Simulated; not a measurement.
# V_Al in AlN (F-43m), charge −1, part 2 of 2

One charge state (−1) of a vacancy in AlN (F-43m), run in a cell of 54 host atoms with 1 Al taken out.

Plane-wave PAW DFT, r2SCAN; relaxation and single points of a defect supercell at fixed charge in a uniform background.

So far. Step 2 (Geometry, r2SCAN): After 60 cycles the residual stands at 0.43, against 0.97 at cycle 31 and a least value of 0.12. The cap of 60 cycles in the input ended the loop.

## Step 4: Single point

Level of this step: plane-wave PAW DFT, r2SCAN; single point of a charged defect supercell on the structure relaxed with r2SCAN; PAW set soft_1.

Defect states can disperse in a cell of this size, so the energy is taken again at a 2×2×2 shifted mesh, on the relaxed structure. This run also reports how far each state near the gap is spread.

The sampling is now a 2×2×2 shifted mesh.

Input file qm1.point/input.yaml:

```yaml
crystal:
  checkpoint: "../qm1.relax_smeared.run"
  host: checkpoint
total_charge: -1
basis:
  ecutwfc: 500
  xc_grid: 2
hamiltonian:
  xc: r2scan
  pseudopotentials: { kind: paw, paw: { folder: soft_1 } }
kpoints:
  mp_grid: { grid: [2, 2, 2], shift: [0.5, 0.5, 0.5] }
scf:
  occupations: { method: fermi_dirac, width: 0.01 }
  max_iter: 60
output:
  forces: true
  eigenvalues: true
  charged_corrections:
    epsilon: 4.64
    static_epsilon: 8.51
    defect_position: [0.333333, 0.666667, 0.666667]
  eigenstates: { localisation: true }
  populations: true
  band_densities: [{ bands: [v1, v1] }, { bands: [c1, c1] }]
  write_density: true
  write_potential: true
  volumetric_format: npy
checkpoint:
  read: "../qm1.relax_smeared.run"
  write: "../qm1.point.run"
  compress: false
  write_wavefunctions: false
  write_every: 100000
```

The run is started by

```console
dft run input.yaml --threads 8 --pin off --max-ram 15073MiB --backend cpu --events-out ev --progress --plain --runs-dir out
```

Numbers of over 12 decimals in the logs are rounded to 6 here.

Output:

```text
[...]
crystal.checkpoint: the structure is that of <dir>, a `relax` run, at its step 10: its result, under r2scan at a charge of -1 e; 53 atoms read, 0 with a starting moment; crystal.structure_sha256 for this input is
[...]
Crystal: 53 atoms, lattice volume = 513.928 Å³
Basis set: ecut = 500 eV, 13107 PW (Γ), exchange–correlation on 144×144×144 points (8 copies of the dense FFT grid, shifted against one another)
Bands: 160, of which v1, the nominal top of the filled ones, is band 107 counted from 1 (106 counted from 0)
Symmetry: 1 space group operations
[...]
k-points: 4 of 8 (time reversal used)
[...]
Stability of the state it starts from, as read at its close in the unpolarized treatment: not read negative (Ritz values of 1 − χ₀K, real part plus size of imaginary part, from 1.0 to 1.2, by its mixing steps under no symmetry)
[...]
SCF iter  16: F=-24505.277197 eV  HF=-24505.277197 eV  |F-HF|=1.15e-8  |Δ(HF+E_count)|=   1.64e-8  Δρ=1.35e-6  dr2=1.48e-8  dr2_τ=2.25e-9  ethr=4.67e-11  ⟨swp⟩=19.5  Hψ=5466  notcnv=0
SCF 1 converged in 16 iterations: F = -24505.277197 eV  dr2 = 1.48e-8
[...]
SCF converged after 16 iterations
Free energy (F): -24505.277197 eV
[...]
Internal energy: -24505.263798 eV  (E = F + TS)
E sigma→0 (E₀):  -24505.270497 eV
Entropy (-TS):   -0.013400 eV (-0.253 meV/atom)
Fermi energy:    8.356028 eV
[...]
--- Forces (eV/Å), atoms counted from 1 ---
  atom   1  Al     0.06599384     0.04810084     0.03715014
  atom   2  N     -0.06756804    -0.06223141    -0.05203379
  [... 10 atoms left out ...]
  atom  13  Al     0.05352608    -0.05258173    -0.00721200
  [... 3 atoms left out ...]
  atom  17  Al     0.03405236     0.11317854     0.12686653
  atom  18  N     -0.08989324    -0.09289328     0.04932896
  [... 4 atoms left out ...]
  atom  23  Al     0.07563012    -0.12485186     0.12068932
  [... 1 atom left out ...]
  atom  25  Al    -0.05264476     0.05828813    -0.01139871
  [... 4 atoms left out ...]
  atom  30  N     -0.07744472    -0.08840048     0.07720077
  atom  31  Al     0.14809334     0.15020036    -0.14165893
  [... 2 atoms left out ...]
  atom  34  N      0.20568022     0.21153570    -0.09178473
  atom  35  N     -0.16817609    -0.14526175     0.03828110
  [... 16 atoms left out ...]
  atom  52  Al    -0.11798824     0.07204728     0.11474086
  [... 1 atom left out ...]
  max |Σ_I F_I| component: 2.23e-3 eV/Å
--- Charged-cell corrections in eV (Makov–Payne, q = -1.000 e, ε = 4.640 of the electrons, 8.510 with the ions) ---
[...]
E_corr1          = +0.559512  (monopole, q²α_M/2εL)
  F Makov-Payne    = n/a  (the rows are of the electrons' constant alone; dft place-levels tells what screens the charge)
[...]
--- Band table (eV) ---
[...]
[... further k-points left out ...]
--- Löwdin populations: 53 sites ---
  site symbol       q [e]
     0     Al      1.8571
     1      N      6.0898
  [... 10 atoms left out ...]
    12     Al      1.8666
  [... 3 atoms left out ...]
    16     Al      1.8621
    17      N      5.9301
  [... 4 atoms left out ...]
    22     Al      1.8650
  [... 1 atom left out ...]
    24     Al      1.8662
  [... 4 atoms left out ...]
    29      N      5.9304
    30     Al      1.8670
  [... 2 atoms left out ...]
    33      N      5.9266
    34      N      5.9696
  [... 16 atoms left out ...]
    51     Al      1.8649
  [... 1 atom left out ...]
  spilling = 0.008417 (of n_electrons = 214.000000)
--- Band densities, each state counted as filled ---
  window                                       electrons  max residual (eV)  cut levels
  bands: [v1, v1]                               2.000000             6.8e-8           0
  bands: [c1, c1]                               2.000000             5.0e-8           0
```

Run time: 58 s. Hardware: 8 threads of Arm Neoverse N1, shared host; peak memory 2.4 GiB; 6 min of CPU time.

Under r2SCAN at a 2×2×2 shifted mesh the largest force component on this structure is 0.21 eV/Å, so it isn't at rest in these settings.

From eigenstates.tsv, first k-point; energies on the run's zero. The participation number counts the atoms that a state is spread over, of 53; bands count from 0.

| spin | band | energy (eV) | occupation | participation | largest share on | share |
| --- | --- | --- | --- | --- | --- | --- |
| both | 100 | 6.963 | 2.00 | 23.4 | N34 | 0.09 |
| both | 101 | 7.012 | 2.00 | 23.8 | N35 | 0.10 |
| both | 102 | 7.014 | 2.00 | 22.7 | N35 | 0.11 |
| both | 103 | 7.140 | 2.00 | 25.5 | N35 | 0.10 |
| both | 104 | 7.143 | 2.00 | 27.1 | N35 | 0.09 |
| both | 105 | 8.175 | 2.00 | 3.2 | N35 | 0.54 |
| both | 106 | 8.386 | 0.09 | 3.9 | N18 | 0.36 |
| both | 107 | 8.400 | 0.02 | 4.2 | N34 | 0.44 |
| both | 108 | 12.670 | 0.00 | 47.5 | Al36 | 0.03 |
| both | 109 | 12.738 | 0.00 | 48.2 | Al11 | 0.03 |
| both | 110 | 12.751 | 0.00 | 47.6 | Al27 | 0.03 |

Valence electrons by atom (Löwdin), nearest atoms first, with the excess over far atoms of the same element, which can also hold differences between inequivalent host sites (the log counts sites from 0):

| atom | distance from the centre (Å) | electrons | excess |
| --- | --- | --- | --- |
| N18 | 1.93 | 5.930 | -0.151 |
| N35 | 1.93 | 5.970 | -0.111 |
| N30 | 1.93 | 5.930 | -0.151 |
| N34 | 2.01 | 5.927 | -0.155 |
| Al52 | 2.96 | 1.865 | 0.006 |
| Al25 | 2.96 | 1.866 | 0.007 |
| Al23 | 2.96 | 1.865 | 0.006 |
| Al13 | 2.96 | 1.867 | 0.008 |

Valence density in the ac plane at fractional y = 0.667, through the centre, with atoms of Al within 0.45 Å of it. It is the smooth field of the valence electrons, not physical close to the nuclei.

Values in e/Å³, 13 rows by 16 columns, each cell a mean:
```
0.1 0.1 0.2 0.2 0.1 0.1 0.2 0.2 0.2 0.2 0.1 0.1 0.2 0.2 0.2 0.1
0.5 0.5 0.2 0.1 0.1 0.3 0.6 0.5 0.2 0.1 0.2 0.5 0.5 0.2 0.1 0.2
0.6 1.1 0.7 0.2 0.1 0.2 0.8 1.2 0.6 0.2 0.2 0.7 1.3 0.7 0.3 0.2
0.2 0.6 0.6 0.2 0.1 0.1 0.2 0.6 0.7 0.3 0.1 0.4 0.8 0.8 0.4 0.1
0.1 0.2 0.2 0.1 0.0 0.0 0.0 0.1 0.2 0.2 0.1 0.1 0.2 0.3 0.2 0.1
0.3 0.4 0.2 0.1 0.1 0.1 0.1 0.1 0.1 0.1 0.2 0.4 0.3 0.1 0.1 0.2
0.6 1.1 0.7 0.2 0.1 0.2 0.5 0.5 0.2 0.1 0.3 0.8 1.1 0.5 0.2 0.2
0.4 1.0 1.1 0.5 0.2 0.2 0.7 1.1 0.7 0.2 0.1 0.5 1.1 1.0 0.4 0.1
0.1 0.3 0.4 0.4 0.1 0.1 0.2 0.5 0.5 0.3 0.1 0.1 0.3 0.4 0.3 0.1
0.2 0.2 0.2 0.1 0.1 0.2 0.2 0.2 0.2 0.1 0.2 0.2 0.2 0.1 0.1 0.2
0.5 0.8 0.5 0.2 0.1 0.4 0.8 0.6 0.2 0.1 0.2 0.6 0.7 0.3 0.1 0.2
0.5 1.2 1.1 0.5 0.2 0.3 0.9 1.3 0.7 0.2 0.2 0.7 1.3 0.9 0.3 0.2
0.1 0.4 0.6 0.5 0.2 0.1 0.3 0.6 0.6 0.3 0.1 0.2 0.6 0.6 0.4 0.1
```
Columns run along a (9.0 Å), rows up along c (9.0 Å). Atoms in or near the plane, at fractional coordinates: Al at (0.00, 0.00), Al at (0.00, 0.33), Al at (0.00, 0.67), Al at (0.33, 0.00), Al at (0.33, 0.33), Al at (0.67, 0.00), Al at (0.67, 0.33), Al at (0.66, 0.67).

Electrostatic potential energy in the ac plane at fractional y = 0.667, through the centre, with atoms of Al within 0.45 Å of it. With pseudopotentials it is smooth inside the atoms' cores, unlike the true potential.

Values in eV, 13 rows by 16 columns, each cell a mean:
```
 7 -3  4  8 -1  6  0  2  9  2  1  4 -3  8  7 -1
 3  1  8 11 11  5  1  5 10  9  6  1  3  9 10  8
 6  0  7 14 15 14  6 -1  6  2  3  5 -4  5  5  2
 2  2  9 14 16 16 14  9  5 -3  5 -1  2  4 -2  2
13 -2  7 13 15 16 16 14 11 -1  8  6 -1  9  4  1
-1 -3  6 11 13 15 15 14 12  9  1 -2  1  8  9  4
 7  0  6  8  7 11 10 10 10  7  7  5  0  8  7  6
-1  0  0  1 -3  0  2  0  4 -4 -1  0 -2  2 -2 -2
12 -2  7  4  1 15  0  5  7 -2 13  6  0  8  0  7
 0 -4  5  9  2  0 -3  2 10  6 -1 -1 -2  8  8  0
 6  2  8  9  9  8  3  6  9  9  8  5  4  9  9  9
 2 -2 -1  3 -2  1  1 -4  5 -2 -1  3 -4  3  2 -2
 7 -1  6  2  1 10 -1  5  6 -3 11  2  2  7 -1  5
```
Columns run along a (9.0 Å; values clipped at the 3rd and 97th percentile), rows up along c (9.0 Å). Atoms in or near the plane, at fractional coordinates: Al at (0.00, 0.00), Al at (0.00, 0.33), Al at (0.00, 0.67), Al at (0.33, 0.00), Al at (0.33, 0.33), Al at (0.67, 0.00), Al at (0.67, 0.33), Al at (0.66, 0.67).

From the caveats of place-levels on the r2SCAN run of this state at a 2×2×2 shifted mesh, each cut to its opening words:

- charge −1: its alignment with the host at atomic sites is doubtful: the mean over the far sites moves by +0.0510 eV from their farther parts to their nearer, more than [...]

## Step 5: Outcome

| Item | Value |
| --- | --- |
| charge | −1 |
| total moment | none, the run has no spin polarisation |
| energy over the lowest state of this charge, uncorrected | 0.58 eV |
| energy gained in the first finished relaxation of this state as set up | 2.49 eV, from the randomly displaced start |
| largest displacement from the ideal sites | 0.18 Å |
| atoms nearest to the centre | N 1.93, N 1.93, N 1.93, N 2.01, Al 2.96, Al 2.96, Al 2.96, Al 2.96, Al 2.96, Al 2.97, Al 2.97, Al 2.98, Al 2.98, Al 2.98 Å |
| correction by place-levels, image charge and alignment (r2SCAN) | 0.71 eV |
| states at the filling edge | filled in part |

**Reading.** At charge −1 the cell relaxes by 2.49 eV from its start (a figure that depends in part on that start) in its first finished relaxation; after the last one (r2SCAN) atoms stand up to 0.18 Å from the ideal sites. place-levels (r2SCAN) holds charge −1 at 2 μB (lowest) and 0 μB (0.60 eV over the lowest), and puts (0/−1) at 1.68 eV and (−1/−2) at 2.52 eV above the valence top, with a gap of 3.99 eV. Another run of this charge, with another spin or start, lies 0.58 eV lower under r2SCAN at a 2×2×2 shifted mesh, so this is not the ground state. The energy fell by 2.493 eV from the randomly displaced start; against the sites as typed, N34 ends farthest off, by 0.18 Å, once the mean shift is taken out. Under r2SCAN at a 2×2×2 shifted mesh, some levels at the filling edge are filled in part, under a smearing of 0.01 eV. Fixed occupations did not converge here, and a width of 0.01 eV did. What this leaves open: the images are only 9.0 Å apart; r2SCAN makes the gap too small and tends to spread out bound carriers; force components of up to 0.21 eV/Å remain in a run at the final settings.

[Logs are printed without paths, hosts, clocks, repeated set-up lines and the standing remarks that a program may print on its own settings, such as how far it seeks lower states.]

[Hosts, paths, dates, database ids (printed as entryN), source tags and the programs' standing remarks are cut or masked in the printed files.]

[A defect's name tells the site on which it was built; relaxed atoms can leave that site.]

[For some hosts the program warned that the k-mesh of the response run may be too coarse for force constants and the static dielectric constant; such warnings are not shown here.]
